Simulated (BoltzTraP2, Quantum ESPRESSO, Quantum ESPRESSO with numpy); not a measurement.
## Band extrema and thermoelectric coefficients of ZnO (zincite)

Aim: where do the bands of ZnO (zincite) have their extrema, how heavy are electrons and holes, and what Seebeck coefficient follows?

Method: DFT PBE, scalar-relativistic, plane waves, PseudoDojo norm-conserving pseudopotentials, in Quantum ESPRESSO 7.5.

**Measured values to reproduce.**

For ZnO, wurtzite (bulk crystal), “Band structure of ZnO from resonant x-ray emission spectroscopy” (2008, arxiv:0805.4641) quotes earlier work: band gap (fundamental direct gap at Gamma, experimental literature value) 3.4 eV [Rounded literature value quoted in passing for comparison with theory; sample, method and …].

Most raw output is cut from this account.

### 1. Set-up

It takes space group P6_3mc (No. 186, hexagonal). The conventional cell has a = 3.249 Å, b = 3.249 Å, c = 5.206 Å, α = 90.00°, β = 90.00°, γ = 120.00°. Nearest to Zn lie 4 O at 1.97 to 1.98 Å. Nearest to O lie 4 Zn at 1.97 to 1.98 Å. Farther neighbours and most contacts between anions are not listed.

### 2. A first look on a coarse mesh

A cheap first run: it tells metal from semiconductor and sets the mesh and the occupations of what follows.

The input, probe.in:

```
&control
   calculation = 'scf'
   prefix = 'x'
   outdir = './tmp'
   pseudo_dir = './pseudo'
   tprnfor = .true.
   tstress = .true.
   verbosity = 'high'
/
&system
   ibrav = 0
   nat = 4
   ntyp = 2
   ecutwfc = 84.0
   occupations = 'smearing'
   smearing = 'gaussian'
   degauss = 0.01
/
&electrons
   conv_thr = 1.0d-07
   mixing_beta = 0.7
   electron_maxstep = 100
/
ATOMIC_SPECIES
 Zn     65.3800  Zn.upf
 O      15.9990  O.upf
CELL_PARAMETERS angstrom
     3.249308000    0.000000000    0.000000000
    -1.624654000    2.813983000    0.000000000
     0.000000000    0.000000000    5.205709000
ATOMIC_POSITIONS crystal
 Zn     0.333333000   0.666667000   0.500000000
 Zn     0.666667000   0.333333000   0.000000000
 O      0.666667000   0.333333000   0.379010000
 O      0.333333000   0.666667000   0.879010000
K_POINTS automatic
 6 6 4 0 0 0
```

Run with:

```
$ OMP_NUM_THREADS=1 mpirun -n 8 pw.x -nk 8 -in probe.in > probe.out
```

It took 12 s on 8 MPI ranks of Arm Neoverse N1, shared host; peak memory 0.08 GiB; 96 s of CPU time.

A gap read on the k-mesh alone can miss the band edges.

This step gave:

```
free energy                  : -12278.0156 eV
energy per atom              : -3069.5039 eV
volume per atom              : 11.90 Å³
pressure                     : 4.908 GPa
gap on the ground-state mesh : 0.8708 eV
```

Force by atom:

| atom | x (eV/Å) | y (eV/Å) | z (eV/Å) | size |
| --- | --- | --- | --- | --- |
| Zn1 | 0.0000 | 0.0000 | -0.0732 | 0.0732 |
| Zn2 | 0.0000 | 0.0000 | -0.0732 | 0.0732 |
| O3 | 0.0000 | 0.0000 | 0.0732 | 0.0732 |
| O4 | 0.0000 | 0.0000 | 0.0732 | 0.0732 |

The cell starts compressed (4.9 GPa), and the mesh shows a gap of 0.87 eV.

### 3. Ground state

The self-consistent density of the unstrained cell, on which its band runs build.

scf.in, as its differences from probe.in of step 2:

```diff
@@ -7,3 +7,2 @@
    tstress = .true.
-   verbosity = 'high'
 /
@@ -14,8 +13,7 @@
    ecutwfc = 84.0
-   occupations = 'smearing'
-   smearing = 'gaussian'
-   degauss = 0.01
+   occupations = 'fixed'
+   nbnd = 28
 /
 &electrons
-   conv_thr = 1.0d-07
+   conv_thr = 1.0d-12
    mixing_beta = 0.7
@@ -36,2 +34,2 @@
 K_POINTS automatic
- 6 6 4 0 0 0
+ 9 9 6 0 0 0
```

Run with:

```
$ OMP_NUM_THREADS=1 mpirun -n 8 pw.x -nk 8 -in scf.in > scf.out
```

Run time: 30 s. Hardware: 8 MPI ranks; peak memory 0.09 GiB.

Numbers from this step:

```
free energy                  : -12278.0176 eV
energy per atom              : -3069.5044 eV
pressure                     : 4.950 GPa
gap on the ground-state mesh : 0.8716 eV
```

Force by atom:

| atom | x (eV/Å) | y (eV/Å) | z (eV/Å) | size |
| --- | --- | --- | --- | --- |
| Zn1 | 0.0000 | 0.0000 | -0.0732 | 0.0732 |
| Zn2 | 0.0000 | 0.0000 | -0.0732 | 0.0732 |
| O3 | 0.0000 | 0.0000 | 0.0732 | 0.0732 |
| O4 | 0.0000 | 0.0000 | 0.0732 | 0.0732 |

At this level the gap is 0.87 eV on the k-mesh of the self-consistent run, which can miss the band edges.

### 4. Band mesh and path

A mesh of 24×24×12 points at fixed density shows where the extrema lie and feeds the interpolation.

nscf.in, as its differences from scf.in of step 3:

```diff
@@ -1,3 +1,4 @@
 &control
-   calculation = 'scf'
+  verbosity = 'high'
+   calculation = 'nscf'
    prefix = 'x'
@@ -5,6 +6,5 @@
    pseudo_dir = './pseudo'
-   tprnfor = .true.
-   tstress = .true.
 /
 &system
+  nbnd = 36
    ibrav = 0
@@ -14,5 +14,6 @@
    occupations = 'fixed'
-   nbnd = 28
 /
 &electrons
+  diago_full_acc = .true.
+  diago_thr_init = 1.0d-9
    conv_thr = 1.0d-12
@@ -34,2 +35,2 @@
 K_POINTS automatic
- 9 9 6 0 0 0
+ 24 24 12 0 0 0
```

Run with:

```
$ OMP_NUM_THREADS=1 mpirun -n 8 pw.x -nk 8 -in nscf.in > nscf.out
```

It took 1.7 min on 8 MPI ranks; peak memory 0.08 GiB.

This step gave:

| Item | Value |
| --- | --- |
| gap on the band mesh | 0.8717 eV |

### 5. Curvature at the band edges

Central differences along 13 directions give the curvature at each extremum. Two step lengths are used, which the caption names.

bands.in, as its differences from nscf.in of step 4:

```diff
@@ -2,3 +2,3 @@
   verbosity = 'high'
-   calculation = 'nscf'
+   calculation = 'bands'
    prefix = 'x'
@@ -34,3 +34,12 @@
  O      0.333333000   0.666667000   0.879010000
-K_POINTS automatic
- 24 24 12 0 0 0
+K_POINTS crystal
+ 106
+   0.000000000  0.000000000  0.000000000 1
+   0.004137147 -0.002068574  0.000000000 1
+   0.000000000  0.003582874  0.000000000 1
+   0.000000000  0.000000000  0.006628115 1
+   0.002925405  0.001070772  0.000000000 1
+   0.002925405 -0.003996177  0.000000000 1
+   0.002925405 -0.001462703  0.004686785 1
+   0.002925405 -0.001462703 -0.004686785 1
+      [... 98 more points cut here ...]
```

Run with:

```
$ OMP_NUM_THREADS=1 mpirun -n 8 pw.x -nk 8 -in bands.in > bands.out
```

Run time: 30 s. Hardware: 8 MPI ranks; peak memory 0.09 GiB.

This step gave:

| Quantity | Value |
| --- | --- |
| gap | 0.8717 eV |
| least direct gap at the extrema | 0.8717 eV |

Principal masses from central differences at 0.008 and 0.03 1/Å; none where several bands meet, where no mass tensor could be fitted or where the gap at the point is too small for a parabola; 0.04 and 0.08 1/Å away from Γ, where the plane-wave count jumps with k. Band extrema:

| band | point | k1 | k2 | k3 | valleys in the zone | degeneracy | E - E_VBM (eV) | direct gap there (eV) | m1 (m_e) | m2 (m_e) | m3 (m_e) | DOS mass of one valley (m_e) | conductivity mass (m_e) | non-parabolicity (1/eV) |
| --- | --- | --- | --- | --- | --- | --- | --- | --- | --- | --- | --- | --- | --- | --- |
| conduction | Γ | 0 | 0 | 0 | 1 | 1 | 0.8717 | 0.8717 | 0.153 | 0.153 | 0.154 | 0.153 | 0.153 | - |
| valence | Γ | 0 | 0 | 0 | 1 | 2 | 0 | 0.8717 | - | - | - | - | - | - |

Cartesian directions of the cell. Directional masses, by row:

| band | point | branch from the edge | offset from the edge (eV) | m along 100 (m_e) | m along 010 (m_e) | m along 001 (m_e) | m along 110 (m_e) | m along 101 (m_e) | m along 011 (m_e) | m along 111 (m_e) |
| --- | --- | --- | --- | --- | --- | --- | --- | --- | --- | --- |
| conduction | Γ | 1 | 0 | 0.153 | 0.153 | 0.154 | 0.153 | 0.154 | 0.154 | 0.153 |
| valence | Γ | 1 | 0 | 2.63 | 2.66 | 2.88 | 2.67 | 2.73 | 2.76 | 2.73 |
| valence | Γ | 2 | 0 | 0.173 | 0.171 | 2.88 | 0.171 | 0.333 | 0.327 | 0.25 |
| valence | Γ | 3 | 0.0685 | 2.62 | 2.61 | 0.169 | 2.62 | 0.316 | 0.316 | 0.446 |

Band alignment, in eV, zero at the valence-band maximum:

|  | energy (eV) |
| --- | --- |
| conduction Γ | 0.87 |
| valence Γ | 0.00 |
| valence Γ | 0.00 |
| valence Γ | -0.07 |

The refined gap is 0.872 eV, within a few meV of the value on the ground-state mesh.

### 6. Transport from the interpolated bands

The bands are interpolated by star functions and summed on a fine mesh. With rigid bands and one relaxation time τ, the Seebeck coefficient is free of τ and the conductivities scale with it.

This step: DFT PBE, scalar-relativistic, plane waves, PseudoDojo norm-conserving pseudopotentials (Quantum ESPRESSO with numpy post-processing).

This step gave:

- hole density-of-states mass at 300 K: 3.13 m_e, all valleys
- electron density-of-states mass at 300 K: 0.161 m_e, all valleys; rough where light
- gap used: 0.8717 eV

Rigid bands, constant relaxation time; rows that the mesh does not resolve are left out; y agrees with x. Transport, by row, the first 40 of 45 rows:

| T (K) | doping (cm^-3, + holes) | mu - E_VBM (eV) | S x (uV/K) | S z (uV/K) | sigma/tau x (1/(Ω m s)) | sigma/tau z (1/(Ω m s)) | kappa_e/tau x (W/(m K s)) | kappa_e/tau z (W/(m K s)) | S² sigma/tau x (W/(m K² s)) | S² sigma/tau z (W/(m K² s)) | R_H, B along z (cm³/C) | Lorenz number (1e-8 V²/K²) | conductivity mass (m_e) | minority/majority carriers | mean S with tau ~ 1/DOS (uV/K) |
| --- | --- | --- | --- | --- | --- | --- | --- | --- | --- | --- | --- | --- | --- | --- | --- |
| 300 | -1.00e21 | 2.025 | -10.3 | -10.8 | 5.98e19 | 6.25e19 | 4.38e14 | 4.56e14 | 6.37e9 | 7.32e9 | -0.00625 | 2.44 | 0.464 | 1.30e-35 | -2.1 |
| 300 | -3.00e20 | 1.526 | -17 | -16.9 | 2.46e19 | 2.54e19 | 1.80e14 | 1.85e14 | 7.07e9 | 7.25e9 | -0.0209 | 2.43 | 0.341 | 1.10e-26 | -3.3 |
| 300 | -1.00e20 | 1.244 | -29.3 | -29.3 | 1.05e19 | 1.09e19 | 7.59e13 | 7.89e13 | 9.05e9 | 9.39e9 | -0.0625 | 2.4 | 0.264 | 1.80e-21 | -9.4 |
| 300 | -3.00e19 | 1.06 | -55.8 | -56.7 | 3.90e18 | 3.98e18 | 2.70e13 | 2.77e13 | 1.21e10 | 1.28e10 | -0.209 | 2.31 | 0.216 | 7.30e-18 | -24.1 |
| 300 | -1.00e19 | 0.9642 | -100.7 | -101.8 | 1.47e18 | 1.48e18 | 9.43e12 | 9.57e12 | 1.49e10 | 1.54e10 | -0.627 | 2.14 | 0.191 | 8.80e-16 | -64.5 |
| 300 | -1.00e18 | 0.8644 | -261.6 | -261.8 | 1.61e17 | 1.62e17 | 9.12e11 | 9.25e11 | 1.10e10 | 1.11e10 | -6.31 | 1.9 | 0.175 | 4.20e-13 | -214.8 |
| 300 | -1.00e17 | 0.8001 | -455 | -454.9 | 1.63e16 | 1.64e16 | 9.02e10 | 9.16e10 | 3.37e9 | 3.39e9 | -63.1 | 1.85 | 0.173 | 5.00e-11 | -405.9 |
| 300 | 1.00e17 | 0.1871 | 837.8 | 857.2 | 1.51e15 | 1.02e15 | 8.69e9 | 6.63e9 | 1.06e9 | 7.50e8 | 109 | 1.98 | 2.09 | 5.10e-11 | 782.5 |
| 300 | 1.00e18 | 0.1275 | 639.4 | 658.9 | 1.51e16 | 1.02e16 | 8.69e10 | 6.63e10 | 6.18e9 | 4.43e9 | 10.9 | 1.98 | 2.09 | 5.10e-13 | 584.2 |
| 300 | 3.00e18 | 0.099 | 544.9 | 564.3 | 4.54e16 | 3.06e16 | 2.61e11 | 1.99e11 | 1.35e10 | 9.75e9 | 3.62 | 1.98 | 2.09 | 5.70e-14 | 489.7 |
| 300 | 1.00e19 | 0.0674 | 441.6 | 461.1 | 1.51e17 | 1.02e17 | 8.70e11 | 6.65e11 | 2.94e10 | 2.17e10 | 1.08 | 1.98 | 2.09 | 5.00e-15 | 386.7 |
| 300 | 3.00e19 | 0.0378 | 348.4 | 368 | 4.51e17 | 3.07e17 | 2.62e12 | 2.00e12 | 5.47e10 | 4.15e10 | 0.355 | 2 | 2.1 | 5.30e-16 | 293.9 |
| 300 | 1.00e20 | 0.0025 | 249.7 | 269.3 | 1.48e18 | 1.03e18 | 8.84e12 | 6.78e12 | 9.23e10 | 7.44e10 | 0.101 | 2.05 | 2.12 | 4.10e-17 | 196.7 |
| 300 | 3.00e20 | -0.0369 | 168.9 | 187.6 | 4.26e18 | 3.12e18 | 2.70e13 | 2.10e13 | 1.22e11 | 1.10e11 | 0.0306 | 2.15 | 2.18 | 3.00e-18 | 119.4 |
| 300 | 1.00e21 | -0.1003 | 102.3 | 114.8 | 1.32e19 | 1.09e19 | 8.87e13 | 7.33e13 | 1.38e11 | 1.43e11 | 0.00849 | 2.24 | 2.27 | 7.60e-20 | 67 |
| 600 | -3.00e20 | 1.52 | -34.2 | -33.7 | 2.44e19 | 2.52e19 | 3.52e14 | 3.63e14 | 2.85e10 | 2.85e10 | -0.0209 | 2.4 | 0.343 | 2.50e-13 | -7.4 |
| 600 | -1.00e20 | 1.235 | -58.1 | -58.4 | 1.04e19 | 1.07e19 | 1.44e14 | 1.48e14 | 3.49e10 | 3.66e10 | -0.063 | 2.31 | 0.269 | 1.90e-10 | -21.1 |
| 600 | -3.00e19 | 1.044 | -106.2 | -107.6 | 3.74e18 | 3.83e18 | 4.78e13 | 4.91e13 | 4.22e10 | 4.43e10 | -0.211 | 2.13 | 0.224 | 2.50e-8 | -57.8 |
| 600 | -1.00e19 | 0.937 | -173.6 | -175.1 | 1.37e18 | 1.39e18 | 1.62e13 | 1.66e13 | 4.12e10 | 4.26e10 | -0.633 | 1.98 | 0.205 | 6.00e-7 | -120.9 |
| 600 | -3.00e18 | 0.8541 | -265 | -266.3 | 4.29e17 | 4.34e17 | 4.85e12 | 4.97e12 | 3.01e10 | 3.08e10 | -2.11 | 1.89 | 0.196 | 9.90e-6 | -210.3 |
| 600 | -1.00e18 | 0.791 | -355.7 | -356.9 | 1.45e17 | 1.47e17 | 1.62e12 | 1.65e12 | 1.83e10 | 1.87e10 | -6.34 | 1.87 | 0.194 | 1.00e-4 | -300.1 |
| 600 | -1.00e17 | 0.6696 | -549.5 | -551.1 | 1.48e16 | 1.49e16 | 1.94e11 | 1.92e11 | 4.45e9 | 4.53e9 | -62.7 | 2.17 | 0.192 | 0.01 | -495.3 |
| 600 | 1.00e17 | 0.4336 | 753.3 | 725.5 | 1.53e15 | 1.25e15 | 3.15e11 | 3.15e11 | 8.70e8 | 6.60e8 | 14.2 | 36.5 | 1.98 | 0.01 | -737.4 |
| 600 | 1.00e18 | 0.3151 | 744 | 763.2 | 1.37e16 | 1.09e16 | 1.95e11 | 1.70e11 | 7.56e9 | 6.34e9 | 9.28 | 2.44 | 2.21 | 1.10e-4 | 513.5 |
| 600 | 3.00e18 | 0.2582 | 651.4 | 671.1 | 4.09e16 | 3.26e16 | 4.94e11 | 4.18e11 | 1.74e10 | 1.47e10 | 3.12 | 2.05 | 2.22 | 1.20e-5 | 572.1 |
| 600 | 1.00e19 | 0.1957 | 548 | 567.8 | 1.36e17 | 1.09e17 | 1.61e12 | 1.36e12 | 4.10e10 | 3.50e10 | 0.937 | 2 | 2.22 | 1.10e-6 | 487.8 |
| 600 | 3.00e19 | 0.1381 | 453.9 | 473.5 | 4.08e17 | 3.26e17 | 4.83e12 | 4.07e12 | 8.42e10 | 7.32e10 | 0.311 | 2 | 2.22 | 1.20e-7 | 395.7 |
| 600 | 1.00e20 | 0.0734 | 352.1 | 371.2 | 1.36e18 | 1.09e18 | 1.61e13 | 1.36e13 | 1.68e11 | 1.50e11 | 0.0926 | 2.01 | 2.22 | 1.00e-8 | 295 |
| 600 | 3.00e20 | 0.0096 | 262.6 | 280.4 | 4.01e18 | 3.30e18 | 4.82e13 | 4.11e13 | 2.77e11 | 2.59e11 | 0.0303 | 2.02 | 2.24 | 9.70e-10 | 208.3 |
| 600 | 1.00e21 | -0.0756 | 173.6 | 187.3 | 1.30e19 | 1.13e19 | 1.60e14 | 1.41e14 | 3.92e11 | 3.96e11 | 0.00893 | 2.06 | 2.27 | 5.60e-11 | 128 |
| 900 | -3.00e20 | 1.51 | -51.3 | -50.8 | 2.41e19 | 2.49e19 | 5.11e14 | 5.29e14 | 6.35e10 | 6.43e10 | -0.021 | 2.36 | 0.347 | 1.00e-8 | -12.7 |
| 900 | -1.00e20 | 1.219 | -85.9 | -86.1 | 1.01e19 | 1.04e19 | 2.01e14 | 2.07e14 | 7.44e10 | 7.74e10 | -0.0635 | 2.21 | 0.276 | 1.30e-6 | -36 |
| 900 | -3.00e19 | 1.018 | -148.6 | -149.9 | 3.54e18 | 3.64e18 | 6.50e13 | 6.67e13 | 7.83e10 | 8.18e10 | -0.213 | 2.04 | 0.236 | 5.90e-5 | -90.3 |
| 900 | -1.00e19 | 0.8929 | -225.6 | -227.2 | 1.27e18 | 1.30e18 | 2.22e13 | 2.28e13 | 6.47e10 | 6.69e10 | -0.639 | 1.95 | 0.22 | 8.80e-4 | -164.8 |
| 900 | -3.00e18 | 0.785 | -319.7 | -321.5 | 3.97e17 | 4.05e17 | 7.53e12 | 7.61e12 | 4.06e10 | 4.18e10 | -2.11 | 2.1 | 0.214 | 0.012 | -259.4 |
| 900 | -1.00e18 | 0.702 | -393.5 | -396.9 | 1.47e17 | 1.49e17 | 4.83e12 | 4.63e12 | 2.28e10 | 2.35e10 | -5.7 | 3.58 | - | 0.094 | -344 |
| 900 | -1.00e17 | 0.6206 | -398 | -412 | 5.61e16 | 5.65e16 | 7.30e12 | 6.66e12 | 8.89e9 | 9.60e9 | -14 | 14 | - | 0.75 | -431.4 |
| 900 | 1.00e17 | 0.5979 | -355.6 | -377.3 | 4.42e16 | 4.43e16 | 8.83e12 | 8.06e12 | 5.60e9 | 6.30e9 | -16.6 | 21.5 | - | 0.75 | -455.8 |
| 900 | 1.00e18 | 0.518 | 104 | 54 | 2.84e16 | 2.68e16 | 1.31e13 | 1.26e13 | 3.08e8 | 78200000 | -12.6 | 51.6 | - | 0.096 | -532.3 |
| 900 | 3.00e18 | 0.4396 | 549.9 | 539.1 | 4.47e16 | 3.95e16 | 8.83e12 | 8.94e12 | 1.35e10 | 1.15e10 | 0.175 | 22.9 | 1.99 | 0.013 | -536 |

Mean of the diagonal. Seebeck coefficient against p-type doping:

| p-type doping (cm^-3) | 300 K (μV/K) | 600 K (μV/K) | 900 K (μV/K) |
| --- | --- | --- | --- |
| 1.0e17 | 844 | 744 | -363 |
| 1.0e18 | 646 | 750 | 87.3 |
| 3.0e18 | 551 | 658 | 546 |
| 1.0e19 | 448 | 555 | 596 |
| 3.0e19 | 355 | 460 | 517 |
| 1.0e20 | 256 | 358 | 416 |
| 3.0e20 | 175 | 268 | 324 |
| 1.0e21 | 106 | 178 | 227 |

Table of density of states by energy, zero at the valence-band maximum; read off at these points:

energy (eV), density of states (states/eV/cell) and a bar:
```
    -1.50       3.58 #################
    -1.40       3.63 ##################
    -1.30       4.83 #######################
    -1.22       6.20 ##############################
    -1.20       5.41 ##########################
    -1.10       5.76 ############################
    -1.08       5.89 #############################
    -1.00       5.00 ########################
    -0.90       4.50 ######################
    -0.80       3.91 ###################
    -0.70       3.09 ###############
    -0.60       2.53 ############
    -0.50       2.12 ##########
    -0.40       1.84 #########
    -0.30       1.47 #######
    -0.20       1.16 ######
    -0.10       0.77 ####
     0.00       0.05 
     0.10       0.00 
     0.20       0.00 
     0.30       0.00 
     0.40       0.00 
     0.50       0.00 
     0.60       0.00 
     0.70       0.00 
     0.80       0.00 
     0.90       0.00 
     1.00       0.01 
     1.10       0.01 
     1.20       0.02 
     1.30       0.03 
     1.40       0.04 
     1.50       0.05 
     1.60       0.06 
     1.70       0.07 
     1.80       0.07 
     1.90       0.07 
     2.00       0.09 
     2.10       0.09 
     2.20       0.12 #
     2.30       0.12 #
```

The hot, lightly doped rows show conduction by both carriers. Its onset is set by the gap, which a semilocal level does not get right.

Settings: bands on 24×24×12 points, 2657 star functions (5 a point), sums on 135×135×72; no shift of the gap.

The thermal density-of-states mass of electrons, 0.16 mₑ, agrees with 0.15 mₑ from the curvature and the valley count.

(Continued in part 2 of 2.)

[Launcher and loader lines and one remark on files are left out of these logs.]

[Logs are printed without paths, hosts, clocks, repeated set-up lines and the standing remarks that a program may print on its own settings, such as how far it seeks lower states.]

[Hosts, paths, dates, database ids (printed as entryN), source tags and the programs' standing remarks are cut or masked in the printed files.]
